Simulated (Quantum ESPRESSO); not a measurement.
# LiH (Fm-3m): potentials for phonons

Wanted: the same phonon run on LiH (Fm-3m) at several levels.

Main program and level: Quantum ESPRESSO 7.5; DFT LDA, scalar-relativistic, plane waves, PseudoDojo norm-conserving pseudopotentials.

The database entry behind the starting cell differs from later determinations by our own check (the deuteride, about 0.2 % short), so it need not match the best structure at ambient conditions.

### 1. Set-up

Symmetry: Fm-3m, No. 225, cubic system. The conventional cell has a = 4.074 Å, b = 4.074 Å, c = 4.074 Å, α = 90.00°, β = 90.00°, γ = 90.00°. Li has 6 H at 2.04 Å nearest. H has 6 Li at 2.04 Å nearest. Farther neighbours are not listed.

### 2. A probe with smearing

A cheap run with smearing and empty bands tells whether the crystal has a gap, which decides between fixed occupations and smearing later on.

probe.in reads:

```
 &control
    calculation='scf',
    prefix='x',
    outdir='./tmp',
    pseudo_dir='./pseudo',
    tprnfor=.true.,
    tstress=.true.,
    verbosity='high',
 /
 &system
    ibrav=0,
    nat=2,
    ntyp=2,
    ecutwfc=74.0,
    occupations='smearing',
    smearing='gaussian',
    degauss=0.01,
 /
 &electrons
    conv_thr=1.0d-07,
    mixing_beta=0.7,
    electron_maxstep=100,
 /
ATOMIC_SPECIES
 Li      6.9400  Li.upf
 H       1.0080  H.upf
CELL_PARAMETERS angstrom
    -2.036750000    0.000000000    2.036750000
     0.000000000    2.036750000    2.036750000
    -2.036750000    2.036750000    0.000000000
ATOMIC_POSITIONS crystal
 Li     0.000000000   0.000000000   0.000000000
 H      0.500000000   0.500000000   0.500000000
K_POINTS automatic
 8 8 8 0 0 0
```

On the command line:

```sh
OMP_NUM_THREADS=1 mpirun -n 4 pw.x -nk 4 -in probe.in > probe.out
```

Log:

```text
[banners, grids, parts of the stress and lines that vanish by symmetry left out]
Program PWSCF v.7.5
     Message from routine setup:
     using ibrav=0 with symmetry is DISCOURAGED, use correct ibrav instead
[...]
kinetic-energy cutoff     =      74.0000  Ry
     charge density cutoff     =     296.0000  Ry
     scf convergence threshold =      1.0E-07
[...]
Exchange-correlation= SLA  PW   NOGX NOGC
                           (   1   4   0   0   0   0   0)
[...]
48 Sym. Ops., with inversion, found
[...]
(     0          1          0      )
                  (     0          0          1      )
[...]
(  0.0000000  1.0000000  0.0000000 )
                  ( -0.0000000 -0.0000000  1.0000000 )
[...]
(     1          0         -1      )
                  (     0          0         -1      )
[...]
( -0.0000000 -1.0000000 -0.0000000 )
[...]
(     0          1         -1      )
                  (     0          1          0      )
[...]
( -1.0000000  0.0000000  0.0000000 )
                  (  0.0000000  1.0000000 -0.0000000 )
[...]
number of k points=    29  Gaussian smearing, width (Ry)=  0.0100
[...]
End of self-consistent calculation
[...]
the Fermi energy is     1.4755 ev
!    total energy              =     -15.44805757 Ry
[...]
convergence has been achieved in   4 iterations
[...]
atom    1 type  1   force =     0.00000000   -0.00000000    0.00000000
     atom    2 type  2   force =     0.00000000    0.00000000    0.00000000
[...]
Total force =     0.000000     Total SCF correction =     0.000000
[...]
total   stress  (Ry/bohr**3)                   (kbar)     P=      -41.00
[...]
XML data file, charge density, pseudopotentials, collected wavefunctions

   JOB DONE.
```

The job ended after 1.2 s (4 MPI ranks of Arm Neoverse V1, shared host).

Read from the output:

- volume per atom: 8.449 Å³
- pressure: -4.1 GPa
- gap on the k-mesh: 2.660 eV

A gap of 2.7 eV opens on this mesh, so the crystal is taken as an insulator; the start stands at -4.1 GPa.

### 3. Relaxation

The harmonic expansion starts where the forces on the atoms vanish, and stress shifts the frequencies, so cell and atoms are relaxed with tight thresholds.

relax.in reads:

```
 &control
    calculation='vc-relax',
    prefix='x',
    outdir='./tmp',
    pseudo_dir='./pseudo',
    tprnfor=.true.,
    tstress=.true.,
    forc_conv_thr=2.0d-05,
    etot_conv_thr=1.0d-07,
    nstep=40,
 /
 &system
    ibrav=0,
    nat=2,
    ntyp=2,
    ecutwfc=74.0,
    occupations='fixed',
    nbnd=4,
 /
 &electrons
    conv_thr=1.0d-11,
    mixing_beta=0.7,
    electron_maxstep=100,
 /
 &ions
 /
 &cell
    press_conv_thr=0.2,
 /
ATOMIC_SPECIES
 Li      6.9400  Li.upf
 H       1.0080  H.upf
CELL_PARAMETERS angstrom
    -2.036750000    0.000000000    2.036750000
     0.000000000    2.036750000    2.036750000
    -2.036750000    2.036750000    0.000000000
ATOMIC_POSITIONS crystal
 Li     0.000000000   0.000000000   0.000000000
 H      0.500000000   0.500000000   0.500000000
K_POINTS automatic
 10 10 10 0 0 0
```

On the command line:

```sh
OMP_NUM_THREADS=1 mpirun -n 4 pw.x -nk 4 -in relax.in > relax.out
```

Log:

```text
[banners, grids, parts of the stress and lines that vanish by symmetry left out]
[banner, memory and clock lines left out]
Program PWSCF v.7.5

[...]
kinetic-energy cutoff     =      74.0000  Ry
     charge density cutoff     =     296.0000  Ry
     scf convergence threshold =      1.0E-11
[...]
energy convergence thresh.=      1.0E-07
     force convergence thresh. =      2.0E-05
     press convergence thresh. =      2.0E-01
     Exchange-correlation= SLA  PW   NOGX NOGC
                           (   1   4   0   0   0   0   0)
[...]
48 Sym. Ops., with inversion, found
[...]
number of k points=    47
[...]
End of self-consistent calculation
[...]
highest occupied, lowest unoccupied level (ev):     0.3799    3.0396
!    total energy              =     -15.44806684 Ry
[...]
convergence has been achieved in   6 iterations
[...]
atom    1 type  1   force =    -0.00000000   -0.00000000   -0.00000000
     atom    2 type  2   force =     0.00000000    0.00000000   -0.00000000
     Total force =     0.000000     Total SCF correction =     0.000000
[...]
total   stress  (Ry/bohr**3)                   (kbar)     P=      -41.11
[...]
number of bfgs steps    =   0
[...]
CELL_PARAMETERS (angstrom)
[...]
ATOMIC_POSITIONS (crystal)
Li               0.0000000000       -0.0000000000        0.0000000000
H                0.5000000000        0.5000000000        0.5000000000
[...]
New effective cutoffs (rho, wfc):  299.31   75.04
[...]
End of self-consistent calculation
[...]
highest occupied, lowest unoccupied level (ev):     0.4865    3.1285
!    total energy              =     -15.44868380 Ry
[...]
convergence has been achieved in   4 iterations
[...]
atom    1 type  1   force =    -0.00000000    0.00000000   -0.00000000
     atom    2 type  2   force =     0.00000000   -0.00000000    0.00000000
     Total force =     0.000000     Total SCF correction =     0.000000
[...]
total   stress  (Ry/bohr**3)                   (kbar)     P=      -35.27
[...]
number of bfgs steps    =   1
[...]
WARNING: bfgs curvature condition failed, Theta= 0.946
[...]
CELL_PARAMETERS (angstrom)
[...]
ATOMIC_POSITIONS (crystal)
Li              -0.0000000000       -0.0000000000        0.0000000000
H                0.5000000000        0.5000000000        0.5000000000
[...]
New effective cutoffs (rho, wfc):  305.73   76.65
[...]
End of self-consistent calculation
[...]
highest occupied, lowest unoccupied level (ev):     0.6525    3.2662
!    total energy              =     -15.44941013 Ry
[...]
convergence has been achieved in   5 iterations
[...]
atom    1 type  1   force =    -0.00000000   -0.00000000    0.00000000
     atom    2 type  2   force =     0.00000000    0.00000000    0.00000000
     Total force =     0.000000     Total SCF correction =     0.000000
[...]
total   stress  (Ry/bohr**3)                   (kbar)     P=      -25.59
[...]
number of bfgs steps    =   2
[...]
CELL_PARAMETERS (angstrom)
[...]
ATOMIC_POSITIONS (crystal)
[...]
New effective cutoffs (rho, wfc):  315.75   79.17
[...]
End of self-consistent calculation
[...]
Total force =     0.000000     Total SCF correction =     0.000000
[...]
total   stress  (Ry/bohr**3)                   (kbar)     P=       -8.72
[...]
number of bfgs steps    =   3
[...]
CELL_PARAMETERS (angstrom)
[...]
ATOMIC_POSITIONS (crystal)
[...]
New effective cutoffs (rho, wfc):  320.87   80.45
[...]
End of self-consistent calculation
[...]
highest occupied, lowest unoccupied level (ev):     1.0517    3.5938
!    total energy              =     -15.45008388 Ry
[...]
convergence has been achieved in   5 iterations
[...]
atom    1 type  1   force =     0.00000000    0.00000000   -0.00000000
     atom    2 type  2   force =    -0.00000000   -0.00000000    0.00000000
     Total force =     0.000000     Total SCF correction =     0.000000
[...]
total   stress  (Ry/bohr**3)                   (kbar)     P=        0.77
[...]
number of bfgs steps    =   4
[...]
CELL_PARAMETERS (angstrom)
[...]
ATOMIC_POSITIONS (crystal)
[...]
New effective cutoffs (rho, wfc):  320.45   80.34
[...]
End of self-consistent calculation
[...]
highest occupied, lowest unoccupied level (ev):     1.0407    3.5849
!    total energy              =     -15.45008437 Ry
[...]
convergence has been achieved in   4 iterations
[...]
atom    1 type  1   force =    -0.00000000   -0.00000000   -0.00000000
     atom    2 type  2   force =     0.00000000    0.00000000    0.00000000
     Total force =     0.000000     Total SCF correction =     0.000000
[...]
total   stress  (Ry/bohr**3)                   (kbar)     P=       -0.02
[...]
number of bfgs steps    =   5
[...]
small trust_radius: resetting bfgs history
[...]
CELL_PARAMETERS (angstrom)
[...]
ATOMIC_POSITIONS (crystal)
[...]
New effective cutoffs (rho, wfc):  320.46   80.35
[...]
End of self-consistent calculation
[...]
highest occupied, lowest unoccupied level (ev):     1.0407    3.5849
!    total energy              =     -15.45008437 Ry
[...]
convergence has been achieved in   1 iterations
[...]
atom    1 type  1   force =     0.00000000    0.00000000    0.00000000
     atom    2 type  2   force =    -0.00000000   -0.00000000   -0.00000000
     Total force =     0.000000     Total SCF correction =     0.000000
[...]
total   stress  (Ry/bohr**3)                   (kbar)     P=       -0.02
[...]
bfgs converged in   7 scf cycles and   6 bfgs steps
[...]
End of BFGS Geometry Optimization
     Final enthalpy           =     -15.4500843746 Ry
     File ./tmp/x.bfgs deleted, as requested
[...]
CELL_PARAMETERS (angstrom)
[...]
ATOMIC_POSITIONS (crystal)
Li              -0.0000000000       -0.0000000000        0.0000000000
H                0.5000000000        0.5000000000        0.5000000000
[...]
Final scf calculation at the relaxed structure.
[...]
kinetic-energy cutoff     =      74.0000  Ry
     charge density cutoff     =     296.0000  Ry
     scf convergence threshold =      1.0E-13
[...]
press convergence thresh. =      2.0E-01
     Exchange-correlation= SLA  PW   NOGX NOGC
                           (   1   4   0   0   0   0   0)
[...]
48 Sym. Ops., with inversion, found
[...]
number of k points=    47
[...]
End of self-consistent calculation
[...]
highest occupied, lowest unoccupied level (ev):     1.0407    3.5849
!    total energy              =     -15.45007001 Ry
[...]
convergence has been achieved in   8 iterations
[...]
atom    1 type  1   force =    -0.00000000   -0.00000000   -0.00000000
     atom    2 type  2   force =     0.00000000    0.00000000    0.00000000
     Total force =     0.000000     Total SCF correction =     0.000000
[...]
total   stress  (Ry/bohr**3)                   (kbar)     P=       -0.41
[...]
XML data file, charge density, pseudopotentials, collected wavefunctions
```

Elapsed: 5.2 s, on 4 MPI ranks.

Step by step:

```csv
step,energy less that of the first step (eV),largest force (eV/Å),pressure (GPa),volume (Å³)
1,0.0000,0.0000,-4.11,16.90
2,-0.0084,0.0000,-3.53,16.55
3,-0.0183,0.0000,-2.56,16.03
4,-0.0265,0.0000,-0.87,15.27
5,-0.0274,0.0000,0.08,14.91
6,-0.0274,0.0000,0.00,14.94
7,-0.0274,0.0000,0.00,14.94
8,-0.0273,0.0000,-0.04,14.94
```

```csv
"conventional cell, symmetrised",before,after,change
a (Å),4.074,3.909,-4.0 %
b (Å),4.074,3.909,-4.0 %
c (Å),4.074,3.909,-4.0 %
volume (Å³/atom),8.45,7.47,-11.6 %
```

Final coordinates:

```xyz
2
Lattice="-1.9546 0.0000 1.9546 0.0000 1.9546 1.9546 -1.9546 1.9546 0.0000" Properties=species:S:1:pos:R:3 pbc="T T T"
Li    0.0000    0.0000    0.0000
H    -1.9546    1.9546    1.9546
```

The last row of the table of steps is pw.x's closing run on a basis chosen anew for the final cell, so its energy can jump.

Read from the output:

```
volume per atom   : 7.468 Å³
pressure          : -0.04100 GPa
gap on the k-mesh : 2.544 eV
```

The volume changes by -11.6 % from the cell with which this run began.

### 4. Ground state

Perturbation theory inherits every error of the wavefunctions, so the threshold is set near the limit of the arithmetic. With a gap, occupations are fixed, which also allows the response to an electric field.

scf.in reads:

```
 &control
    calculation='scf',
    prefix='x',
    outdir='./tmp',
    pseudo_dir='./pseudo',
    tprnfor=.true.,
    tstress=.true.,
 /
 &system
    ibrav=0,
    nat=2,
    ntyp=2,
    ecutwfc=74.0,
    occupations='fixed',
    nbnd=4,
 /
 &electrons
    conv_thr=1.0d-12,
    mixing_beta=0.7,
    electron_maxstep=100,
 /
ATOMIC_SPECIES
 Li      6.9400  Li.upf
 H       1.0080  H.upf
CELL_PARAMETERS angstrom
    -1.954647871    0.000000000    1.954647871
     0.000000000    1.954647871    1.954647871
    -1.954647871    1.954647871    0.000000000
ATOMIC_POSITIONS crystal
 Li     0.000000000   0.000000000   0.000000000
 H      0.500000000   0.500000000   0.500000000
K_POINTS automatic
 12 12 12 0 0 0
```

On the command line:

```sh
OMP_NUM_THREADS=1 mpirun -n 4 pw.x -nk 4 -in scf.in > scf.out
```

Log:

```text
[banners, grids, parts of the stress and lines that vanish by symmetry left out]
[banner, memory and clock lines left out]
Program PWSCF v.7.5

[...]
kinetic-energy cutoff     =      74.0000  Ry
     charge density cutoff     =     296.0000  Ry
     scf convergence threshold =      1.0E-12
[...]
Exchange-correlation= SLA  PW   NOGX NOGC
                           (   1   4   0   0   0   0   0)
[...]
48 Sym. Ops., with inversion, found
[...]
number of k points=    72
[...]
End of self-consistent calculation
[...]
highest occupied, lowest unoccupied level (ev):     1.0406    3.5849
!    total energy              =     -15.45007258 Ry
[...]
convergence has been achieved in   8 iterations
[...]
atom    1 type  1   force =     0.00000000   -0.00000000   -0.00000000
     atom    2 type  2   force =    -0.00000000    0.00000000    0.00000000
     Total force =     0.000000     Total SCF correction =     0.000000
[...]
total   stress  (Ry/bohr**3)                   (kbar)     P=       -0.43
[...]
XML data file, charge density, pseudopotentials, collected wavefunctions
```

The job ended after 1.8 s (4 MPI ranks).

Numbers from this step:

- pressure: -0.04300 GPa

The cell stands at -0.043 GPa, close enough for phonons.

(Continued in part 2 of 3.)

[Host names and launcher messages were left out of these logs when they were recorded.]

[Logs are printed without paths, hosts, clocks, repeated set-up lines and the standing remarks that a program may print on its own settings, such as how far it seeks lower states.]

[Hosts, paths, dates, database ids (printed as entryN), source tags and the programs' standing remarks are cut or masked in the printed files.]
